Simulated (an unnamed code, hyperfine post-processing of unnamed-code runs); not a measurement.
# Hyperfine shifts in NaNiPO4 from spin-polarised DFT, part 2 of 2

Aim: the shifts that the unpaired electrons of Ni give to the NMR lines of 31P, 23Na and 17O in NaNiPO4 at 330 K.

DFT, r2SCAN, plane-wave PAW, default files, collinear spin, scalar-relativistic.

So far. Step 2 (Saturated spin state): Spin density in the ac plane at fractional y = 0.250, with atoms of Ni and P and O within 0.2 Å of it.

**3. Reversing single moments**

Above the ordering point the moments are not free: their couplings set the Weiss constant, which scales every shift. Reversing one ion measures these couplings, and shows at once how much of each shift that ion sends.

File input.yaml:

```yaml
crystal:
  lattice:
    - [10.247724, 0.0, 0.0]
    - [0.0, 6.186486, 0.0]
    - [0.0, 0.0, 4.977243]
  atoms:
    - { symbol: Ni, position: [0.2198426676, 0.75, 0.0072340114], spin: -1.7 }
    - { symbol: Ni, position: [0.7198426676, 0.75, 0.4927659886], spin: 1.7 }
    - { symbol: Ni, position: [0.2801573324, 0.25, 0.5072340114], spin: 1.7 }
    - { symbol: Ni, position: [0.7801573324, 0.25, 0.9927659886], spin: 1.7 }
    - { symbol: P, position: [0.391855346, 0.75, 0.5599028105] }
    - { symbol: P, position: [0.108144654, 0.25, 0.0599028105] }
    - { symbol: P, position: [0.891855346, 0.75, 0.9400971895] }
    - { symbol: P, position: [0.608144654, 0.25, 0.4400971895] }
    - { symbol: Na, position: [0.0, 0.5, 0.5] }
    - { symbol: Na, position: [0.0, 0.0, 0.5] }
    - { symbol: Na, position: [0.5, 0.5, 0.0] }
    - { symbol: Na, position: [0.5, 0.0, 0.0] }
    - { symbol: O, position: [0.3216372651, 0.946676614, 0.6951777636] }
    - { symbol: O, position: [0.3216372651, 0.553323386, 0.6951777636] }
    - { symbol: O, position: [0.1783627349, 0.446676614, 0.1951777636] }
    - { symbol: O, position: [0.1783627349, 0.053323386, 0.1951777636] }
    - { symbol: O, position: [0.8216372651, 0.946676614, 0.8048222364] }
    - { symbol: O, position: [0.8216372651, 0.553323386, 0.8048222364] }
    - { symbol: O, position: [0.6783627349, 0.446676614, 0.3048222364] }
    - { symbol: O, position: [0.6783627349, 0.053323386, 0.3048222364] }
    - { symbol: O, position: [0.383450145, 0.75, 0.252480606] }
    - { symbol: O, position: [0.116549855, 0.25, 0.752480606] }
    - { symbol: O, position: [0.883450145, 0.75, 0.247519394] }
    - { symbol: O, position: [0.616549855, 0.25, 0.747519394] }
    - { symbol: O, position: [0.4642954987, 0.25, 0.3458346486] }
    - { symbol: O, position: [0.0357045013, 0.75, 0.8458346486] }
    - { symbol: O, position: [0.9642954987, 0.25, 0.1541653514] }
    - { symbol: O, position: [0.5357045013, 0.75, 0.6541653514] }
magnetization:
  spin_polarized: true
kpoints:
  mp_grid: { grid: [3, 4, 5] }
scf:
  lower_state_search: "off"
  occupations: { method: fermi_dirac, width: 0.02 }
hamiltonian:
  xc: r2scan
output:
  efg:
    contact_densities: true
    quadrupole_moments_barn: { Ni: 0.162, Na: 0.104, O: -0.02558 }
  forces: false
```

Run with:

```console
$ dft run input.yaml --threads 4 --pin off --max-ram 16384MiB --backend cpu --events-out ev --progress --plain --runs-dir out
```

The log of the run:

```text
[a pick of lines, long numbers rounded; other set-up, energy and force rows are left out]
[...]
atom   1  Ni V_zz =    -3.661715   η = 0.4653   by run symmetry: allowed   C_q = -14.3435 MHz
[...]
atom   2  Ni V_zz =    -3.787518   η = 0.3989   by run symmetry: allowed   C_q = -14.8362 MHz
[...]
atom   3  Ni V_zz =    -3.650669   η = 0.4410   by run symmetry: allowed   C_q = -14.3002 MHz
[...]
atom   4  Ni V_zz =    -3.803610   η = 0.4201   by run symmetry: allowed   C_q = -14.8993 MHz
[...]
atom   5  P  V_zz =    -0.924468   η = 0.7509   by run symmetry: allowed
[...]
atom   6  P  V_zz =    -0.937701   η = 0.7239   by run symmetry: allowed
[...]
atom   7  P  V_zz =    -0.949446   η = 0.7613   by run symmetry: allowed
[...]
atom   8  P  V_zz =    -0.933511   η = 0.7933   by run symmetry: allowed
[...]
atom   9  Na V_zz =    +1.328971   η = 0.3690   by run symmetry: allowed   C_q = +3.3420 MHz
[...]
atom  14  O  V_zz =    +8.096851   η = 0.9003   by run symmetry: allowed   C_q = -5.0081 MHz
[...]
atom  15  O  V_zz =    +8.100299   η = 0.9001   by run symmetry: allowed   C_q = -5.0102 MHz
[...]
atom  16  O  V_zz =    +8.100299   η = 0.9001   by run symmetry: allowed   C_q = -5.0102 MHz
[...]
atom  17  O  V_zz =    +8.230413   η = 0.8501   by run symmetry: allowed   C_q = -5.0907 MHz
[...]
atom  18  O  V_zz =    +8.230413   η = 0.8501   by run symmetry: allowed   C_q = -5.0907 MHz
[...]
atom  19  O  V_zz =    +8.225312   η = 0.8504   by run symmetry: allowed   C_q = -5.0875 MHz
[...]
atom  20  O  V_zz =    +8.225312   η = 0.8504   by run symmetry: allowed   C_q = -5.0875 MHz
[...]
atom  25  O  V_zz =   +10.142345   η = 0.2889   by run symmetry: allowed   C_q = -6.2733 MHz
[...]
atom  26  O  V_zz =   +10.145872   η = 0.2912   by run symmetry: allowed   C_q = -6.2754 MHz
[...]
atom  27  O  V_zz =   +10.143159   η = 0.2920   by run symmetry: allowed   C_q = -6.2738 MHz
[...]
atom  28  O  V_zz =   +10.135555   η = 0.2904   by run symmetry: allowed   C_q = -6.2691 MHz
[...]
```

Wall time 5.1 min (4 threads of Arm Neoverse V1, shared host); peak memory 3.1 GiB.

The parallel state has -41486.3263 eV at zero smearing. Each flip reverses one ion with all its periodic images. It gives an energy and, by half the change of the contact field, the share of that set of ions in each shift at 330 K (ppm; atoms of one site can get unlike shares):

```csv
atom reversed,energy (eV),change (meV),P,Na,O(1),O(2),O(3)
Ni1,-41486.3494,-23.1,-20 / 420 / 1310 / 2000,-75 / -51,-1.2 / 195 / 7390 / 10800,-77 / -65 / 10 / 11100,8.9 / 212 / 395 / 11700
```

In mean-field theory Θ = ΔE (S + 1) / (6 S k_B): Θ = -89 K. Couplings between an ion and its own images are missing, but in this cell they lie beyond the nearest magnetic neighbours. Θ = 0 is used for the shifts.

**4. The ladder of functionals**

Spin transfer to the ligands hangs on how far the functional delocalises the open shell, so other levels show how much the fields depend on it.

Contact fields (T) with all moments parallel; times on 4 threads of Arm Neoverse V1, shared host. Each level takes the cutoff that its files ask for.

```csv
level,moment (μB),time,P,Na,O(1),O(2),O(3)
r2SCAN,8.00,2.4 min,1.37,-0.0931,6.77,4.03,4.55
LDA +U Ni 4 eV,8.00,66 s,1.31,-0.0841,5.99,3.61,4.09
PBEsol +U Ni 4 eV,8.00,79 s,1.39,-0.0659,5.78,3.53,3.99
```

**5. From fields to shifts**

The shift is δ = B · g μB (S + 1) / (3 k_B (T − Θ)) with g = 2; at 330 K and Θ = 0 K one tesla gives 2714 ppm. The anisotropy is a sum over point dipoles on the Ni ions, scaled alike; on atoms bound to Ni, spin in their own p shell adds an anisotropy that this leaves out.

```csv
site,nucleus,δ_iso (ppm),with the calculated Θ,reduced anisotropy (ppm),asymmetry
P,31P,3710,2920,174,0.28
Na,23Na,-253,-199,364,0.17
O(1),17O,18400,14400,1340,0.25
O(2),17O,10900,8600,1010,0.13
O(3),17O,12300,9710,1220,0.01
```

The reduced anisotropy is δ_zz − δ_iso, with zz the principal value farthest from δ_iso. The Weiss constant adds its own doubt: exchange couplings from semilocal functionals can miss even their sign, and a Θ lower by 100 K would lower every shift by 23 %.

**6. Outcome**

| Property | Result |
| --- | --- |
| spin of Ni | 1.00 |
| Weiss constant, mean field (rough, not used) | -89 K |
| 31P contact shift at 330 K, Θ = 0 K | 3710 ppm |
| 23Na contact shift at 330 K, Θ = 0 K | -253 ppm |
| 17O contact shift at 330 K, Θ = 0 K | 18400, 10900, 12300 ppm |

**Reading.** At 330 K the Ni moments shift 31P on P by 3710 ppm, 23Na on Na by -253 ppm, 17O on O(1) by 18400 ppm, 17O on O(2) by 10900 ppm and 17O on O(3) by 12300 ppm, scaled with a pure Curie law. No measured Weiss constant is at hand, and the one from single flips is too rough to scale with, so the shifts are given for a pure Curie law; each 30 K of Θ would move them by about 9 %. The calculated Θ of -89 K would multiply them by 0.79. Over the levels shown that keep the moment, the field at P runs from 1.31 T (LDA +U Ni 4 eV) to 1.39 T (PBEsol +U Ni 4 eV). 1 further run of this session (trial settings, or flips that did not finish) is not shown. The shift of Na is negative: the spin density at the nucleus is opposite to the Ni moments, the mark of spin polarisation outweighing delocalisation. All this holds only well above the ordering temperature and the strongest exchange, neither of which is computed. The orbital (chemical) shift and the pseudocontact shift from g anisotropy are not included. g = 2 is used; Ni²⁺ has g near 2.2, which would raise the shifts by about a tenth. For anions bound to the magnetic ion the point-dipole anisotropy lacks the spin in their own p orbitals, and their lines are broad and relax fast. The dipole sum is for a spherical crystallite; bulk susceptibility, which broadens real lines, and quadrupolar couplings are left out.

[Logs are printed without paths, hosts, clocks, repeated set-up lines and the standing remarks that a program may print on its own settings, such as how far it seeks lower states.]

[Hosts, paths, dates, database ids (printed as entryN), source tags and the programs' standing remarks are cut or masked in the printed files.]
